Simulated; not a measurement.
# Co_B in BP (F-43m), charge 0, part 2 of 2

Aim: the structure, spin and electronic states of Co_B in BP (F-43m) with charge 0. The model is a cell of 54 host atoms with 1 B taken out and 1 Co put in.

Plane-wave PAW DFT, r2SCAN; relaxation and single points of a defect supercell.

So far: Starting point; Geometry, r2SCAN.

### 3. Single point

Level of this step: plane-wave PAW DFT, r2SCAN; single point of a neutral defect supercell on the structure relaxed with r2SCAN; PAW set soft_1.

This run also reports how far each state near the gap is spread.

Input file q0.point/input.yaml:

```yaml
crystal:
  checkpoint: "../q0.relax.run"
  host: checkpoint
basis:
  ecutwfc: 500
  xc_grid: 2
hamiltonian:
  xc: r2scan
  pseudopotentials: { kind: paw, paw: { folder: soft_1 } }
kpoints:
  mp_grid: { grid: [2, 2, 2], shift: [0.5, 0.5, 0.5] }
scf:
  occupations: { method: fixed }
  max_iter: 80
output:
  forces: true
  eigenvalues: true
  charged_corrections:
    epsilon: 9.31
    static_epsilon: 9.42
    defect_position: [0.666667, 0.333333, 0.666667]
  eigenstates: { localisation: true }
  populations: true
  band_densities: [{ bands: [v1, v1] }, { bands: [c1, c1] }]
  write_density: true
  write_potential: true
  volumetric_format: npy
checkpoint:
  read: "../q0.relax.run"
  write: "../q0.point.run"
  compress: false
  write_wavefunctions: false
  write_every: 100000
```

On the command line:

```sh
$ dft run input.yaml --threads 4 --pin off --max-ram 7536MiB --backend cpu --events-out ev --progress --plain --runs-dir out
```

Numbers of over 12 decimals in the logs are rounded to 6 here.

The log of the run:

```text
[...]
crystal.checkpoint: the structure is that of <dir>, a `relax` run, at its step 6: its result, under r2scan at a charge of 0 e; 54 atoms read, 0 with a starting moment; crystal.structure_sha256 for this input is
[...]
Crystal: 54 atoms, lattice volume = 630.129 Å³
Basis set: ecut = 500 eV, 16049 PW (Γ), exchange–correlation on 144×144×144 points (8 copies of the dense FFT grid, shifted against one another)
Bands: 169, of which v1, the nominal top of the filled ones, is band 115 counted from 1 (114 counted from 0)
Symmetry: 1 space group operations
[...]
k-points: 4 of 8 (time reversal used)
[...]
Stability of the state it starts from, as read at its close in the unpolarized treatment: not read negative (Ritz values of 1 − χ₀K, real part plus size of imaginary part, from 1.1 to 1.9, by its mixing steps under no symmetry)
[...]
SCF iter   1: F=—  HF=-29722.878333 eV  |F-HF|=—  |Δ(HF+E_count)|=         —  Δρ=3.87e-6  dr2=8.07e-8  dr2_τ=6.34e-10  ethr=1.11e-10  ⟨swp⟩=3.0  Hψ=1597  notcnv=0
[...]
SCF iter   3: F=-29722.878333 eV  HF=-29722.878333 eV  |F-HF|=9.57e-10  |Δ(HF+E_count)|=   5.30e-8  Δρ=6.40e-7  dr2=2.10e-9  dr2_τ=4.44e-11  ethr=3.51e-11  ⟨swp⟩=8.8  Hψ=3926  notcnv=0
SCF 1 converged in 3 iterations: F = -29722.878333 eV  dr2 = 2.10e-9
[...]
SCF converged after 3 iterations
Free energy (F): -29722.878333 eV
[...]
Internal energy: -29722.878333 eV  (E = F + TS)
E sigma→0 (E₀):  -29722.878333 eV
Fermi energy:    10.271645 eV
[...]
--- Forces (eV/Å), atoms counted from 1 ---
  atom   1  B     -0.00069537     0.00019788    -0.00125583
  atom   2  P      0.00121835     0.00040561     0.00121803
  [... 2 atoms left out ...]
  atom   5  B     -0.00019087    -0.00037374     0.00041341
  [... 3 atoms left out ...]
  atom   9  B     -0.00235017     0.00033596     0.00184620
  [... 12 atoms left out ...]
  atom  22  P     -0.00288111     0.00500341    -0.00412479
  [... 1 atom left out ...]
  atom  24  P     -0.00063843     0.00119280     0.00220110
  [... 3 atoms left out ...]
  atom  28  P      0.00437587     0.00307292     0.00237918
  atom  29  B      0.00216474    -0.00026399     0.00022449
  [... 10 atoms left out ...]
  atom  40  P      0.00114263     0.00032784    -0.00358567
  atom  41  B      0.00048934    -0.00143976     0.00201713
  [... 3 atoms left out ...]
  atom  45  B      0.00050124    -0.00006644     0.00346385
  [... 1 atom left out ...]
  atom  47  Co    -0.00207411    -0.00489088    -0.00146245
  [... 7 atoms left out ...]
  max |Σ_I F_I| component: 4.06e-3 eV/Å
--- Band table (eV) ---
[...]
[... further k-points left out ...]
--- Löwdin populations: 54 sites ---
  site symbol       q [e]
     0      B      3.6342
     1      P      4.2834
  [... 2 atoms left out ...]
     4      B      3.6483
  [... 3 atoms left out ...]
     8      B      3.6484
  [... 12 atoms left out ...]
    21      P      4.5017
  [... 1 atom left out ...]
    23      P      4.5252
  [... 3 atoms left out ...]
    27      P      4.5245
    28      B      3.6460
  [... 10 atoms left out ...]
    39      P      4.5252
    40      B      3.6458
  [... 3 atoms left out ...]
    44      B      3.6460
  [... 1 atom left out ...]
    46     Co     16.5478
  [... 7 atoms left out ...]
  spilling = 0.008775 (of n_electrons = 230.000000)
--- Band densities, each state counted as filled ---
  window                                       electrons  max residual (eV)  cut levels
  bands: [v1, v1]                               2.000000             2.2e-9           0
  bands: [c1, c1]                               2.000000             8.7e-5           0
```

Elapsed: 41 s, on 4 threads of Arm Neoverse V1, shared host; peak memory 2.7 GiB.

Reading the cycles: dr2 is the Hartree energy of the density residual (eV), the measure of convergence; HF is the Harris–Foulkes estimate of the energy, which meets the free energy F at convergence.

From eigenstates.tsv, first k-point; energies on the run's zero. The participation number counts the atoms that a state is spread over, of 54; bands count from 0.

```
spin  band  energy (eV)  occupation  participation  largest share on  share
both   109        8.236        2.00           46.6              Co47   0.04
both   110        8.337        2.00            4.8              Co47   0.44
both   111        8.338        2.00            4.8              Co47   0.44
both   112        8.904        2.00           43.4              Co47   0.05
both   113        8.905        2.00           43.4              Co47   0.05
both   114       10.272        2.00            5.5              Co47   0.39
both   115       10.730        0.00            6.7              Co47   0.34
both   116       10.732        0.00            6.7              Co47   0.34
both   117       11.346        0.00           51.5               P16   0.03
both   118       11.346        0.00           51.5                P2   0.03
both   119       11.358        0.00           51.3               P14   0.03
```

Under r2SCAN at the first k-point of a 2×2×2 shifted mesh, the highest filled state is spread over 6 of 54 atoms, and the lowest empty one, 0.46 eV above it, is spread over 7 of 54 atoms.

Löwdin populations of the atoms near the centre, and their excess over far atoms of the same element, which can also hold differences between inequivalent host sites (the log counts sites from 0):

```
atom  distance from the centre (Å)  electrons  excess
Co47                          0.05     16.548       -
 P22                          2.04      4.502   0.212
 P40                          2.09      4.525   0.235
 P28                          2.09      4.524   0.234
 P24                          2.10      4.525   0.235
 B45                          3.21      3.646   0.012
 B41                          3.21      3.646   0.011
 B29                          3.22      3.646   0.012
```

Smooth density of the highest filled band in the ac plane at fractional y = 0.333, through the centre, with atoms of B and Co within 0.45 Å of it.

Values in units of 1e-1 Å⁻³, 13 rows by 16 columns, each cell a mean:
```
0.0 0.0 0.0 0.0 0.0 0.0 0.1 0.1 0.0 0.1 0.1 0.0 0.0 0.0 0.0 0.0
0.0 0.0 0.0 0.0 0.0 0.0 0.0 0.1 0.2 0.2 0.1 0.0 0.0 0.0 0.0 0.0
0.0 0.0 0.0 0.0 0.0 0.0 0.0 0.1 0.3 0.3 0.2 0.1 0.0 0.0 0.0 0.0
0.0 0.0 0.0 0.0 0.0 0.0 0.0 0.1 0.3 1.3 5.6 1.6 0.2 0.0 0.0 0.0
0.1 0.1 0.1 0.1 0.1 0.1 0.1 0.1 0.2 0.5 6.6 6.7 0.6 0.1 0.0 0.1
0.1 0.0 0.1 0.1 0.1 0.0 0.1 0.1 0.1 0.2 0.3 0.9 0.4 0.2 0.1 0.0
0.1 0.0 0.0 0.0 0.0 0.0 0.0 0.0 0.1 0.1 0.1 0.1 0.2 0.2 0.1 0.0
0.1 0.0 0.0 0.0 0.0 0.0 0.0 0.0 0.0 0.1 0.1 0.0 0.0 0.0 0.0 0.1
0.1 0.0 0.0 0.0 0.0 0.0 0.0 0.0 0.0 0.0 0.1 0.0 0.0 0.0 0.0 0.0
0.0 0.0 0.1 0.1 0.0 0.0 0.0 0.0 0.0 0.1 0.1 0.1 0.0 0.0 0.0 0.0
0.0 0.0 0.1 0.1 0.0 0.0 0.0 0.0 0.0 0.1 0.1 0.0 0.0 0.0 0.0 0.0
0.0 0.0 0.0 0.0 0.0 0.0 0.0 0.0 0.0 0.1 0.1 0.0 0.0 0.0 0.0 0.0
0.0 0.0 0.0 0.0 0.0 0.1 0.1 0.1 0.1 0.1 0.1 0.0 0.0 0.0 0.0 0.0
```
Columns run along a (9.6 Å), rows up along c (9.6 Å). Atoms in or near the plane, at fractional coordinates: B at (0.00, 0.00), B at (0.00, 0.33), B at (0.00, 0.67), B at (0.33, 0.00), B at (0.33, 0.33), B at (0.33, 0.67), B at (0.67, 0.00), B at (0.67, 0.33), Co at (0.67, 0.67).

Smooth density of the lowest empty band in the ac plane at fractional y = 0.333, through the centre, with atoms of B and Co within 0.45 Å of it.

Ten steps, logarithmic in the rise over the least value, from '0' (0.0 Å⁻³) to '9' (1.4 Å⁻³), each cell a mean:
```
000000000011000122100000000
000000000000000011100000000
000000000000001211000000000
000000000000011222110000000
000000000000011122321000000
000000000000012223443100000
000000000000112247764310000
111100111010122259974321011
111111111110023237973222112
210111111111012323443122112
110001111000101232222222101
110000000000010122222111100
000000000000001001111000000
000000000000000110000000001
000000000000000011000000001
000000000000000011000000000
011100000000000111100000000
011110000000000111100000000
000000000000000111100000000
000000000000000111000000000
000000010000000011100000000
000000011000000011100000000
000000011000001111110000000
000000000000011121100000000
```
Columns run along a (9.6 Å), rows up along c (9.6 Å). Atoms in or near the plane, at fractional coordinates: B at (0.00, 0.00), B at (0.00, 0.33), B at (0.00, 0.67), B at (0.33, 0.00), B at (0.33, 0.33), B at (0.33, 0.67), B at (0.67, 0.00), B at (0.67, 0.33), Co at (0.67, 0.67).

Electrostatic potential energy in the ac plane at fractional y = 0.333, through the centre, with atoms of B and Co within 0.45 Å of it. With pseudopotentials it is smooth inside the atoms' cores, unlike the true potential.

Ten even steps from '0' (-33 eV) to '9' (12 eV), each cell a mean:
```
016877772016876772016877772
557863467557853477657853467
889873147899974358999863247
999986447999997668999986447
999999878999999878999999878
899999877899999743689999877
379999841379999600038999841
027999840028999710004899840
015877762016877850002788873
557863467557864576213775567
888873147889863258878885347
899986447999986457999997546
899998778999998778999999877
899999877899999877899999877
379999841379999841379999842
037999840028999840027999840
016877772016876772016877772
547863467557863467557863467
888873247889863147888863247
999986447999986447999986447
999999878999999878999998878
899999877899999877899999877
379999831379999841379999841
027999830028888840027999840
```
Columns run along a (9.6 Å; values clipped at the 3rd and 97th percentile), rows up along c (9.6 Å). Atoms in or near the plane, at fractional coordinates: B at (0.00, 0.00), B at (0.00, 0.33), B at (0.00, 0.67), B at (0.33, 0.00), B at (0.33, 0.33), B at (0.33, 0.67), B at (0.67, 0.00), B at (0.67, 0.33), Co at (0.67, 0.67).

### 4. Summary of results

- charge: 0
- total moment: none, the run has no spin polarisation
- energy gained in the first finished relaxation of this state as set up: 2.34 eV, from the randomly displaced start
- largest displacement from the ideal sites: 0.13 Å
- neighbours of Co47: P 2.08, P 2.08, P 2.08, P 2.09, B 3.18, B 3.18, B 3.18, B 3.23, B 3.23, B 3.23, B 3.23, B 3.23, B 3.23 Å
- move of Co47 off its site: 0.05 Å
- highest filled state at the first k-point: spread over 6 of 54 atoms
- lowest empty state at the first k-point: 0.46 eV above it, spread over 7 of 54 atoms

At charge 0 the cell relaxes by 2.34 eV from its start (a figure that depends in part on that start) in its first finished relaxation; after the last one (r2SCAN) atoms stand up to 0.13 Å from the ideal sites; at the first k-point the highest filled state is spread over 6 of 54 atoms and the lowest empty one lies 0.46 eV above it. place-levels (r2SCAN) holds charge 0 at 0 μB (lowest), 2 μB (0.00 eV over the lowest) and 4 μB (1.17 eV over the lowest), and puts (+1/0) at 0.34 eV and (0/−1) at 0.98 eV above the valence top, with a gap of 1.41 eV. The energy fell by 2.336 eV from the randomly displaced start; against the sites as typed, P40 ends farthest off, by 0.13 Å, once the mean shift is taken out. What this leaves open: r2SCAN makes the gap too small and tends to spread out bound carriers.

[Logs are printed without paths, hosts, clocks, repeated set-up lines and the standing remarks that a program may print on its own settings, such as how far it seeks lower states.]

[Hosts, paths, dates, database ids (printed as entryN), source tags and the programs' standing remarks are cut or masked in the printed files.]

[A defect's name tells the site on which it was built; relaxed atoms can leave that site.]

[For some hosts the program warned that the k-mesh of the response run may be too coarse for force constants and the static dielectric constant; such warnings are not shown here.]
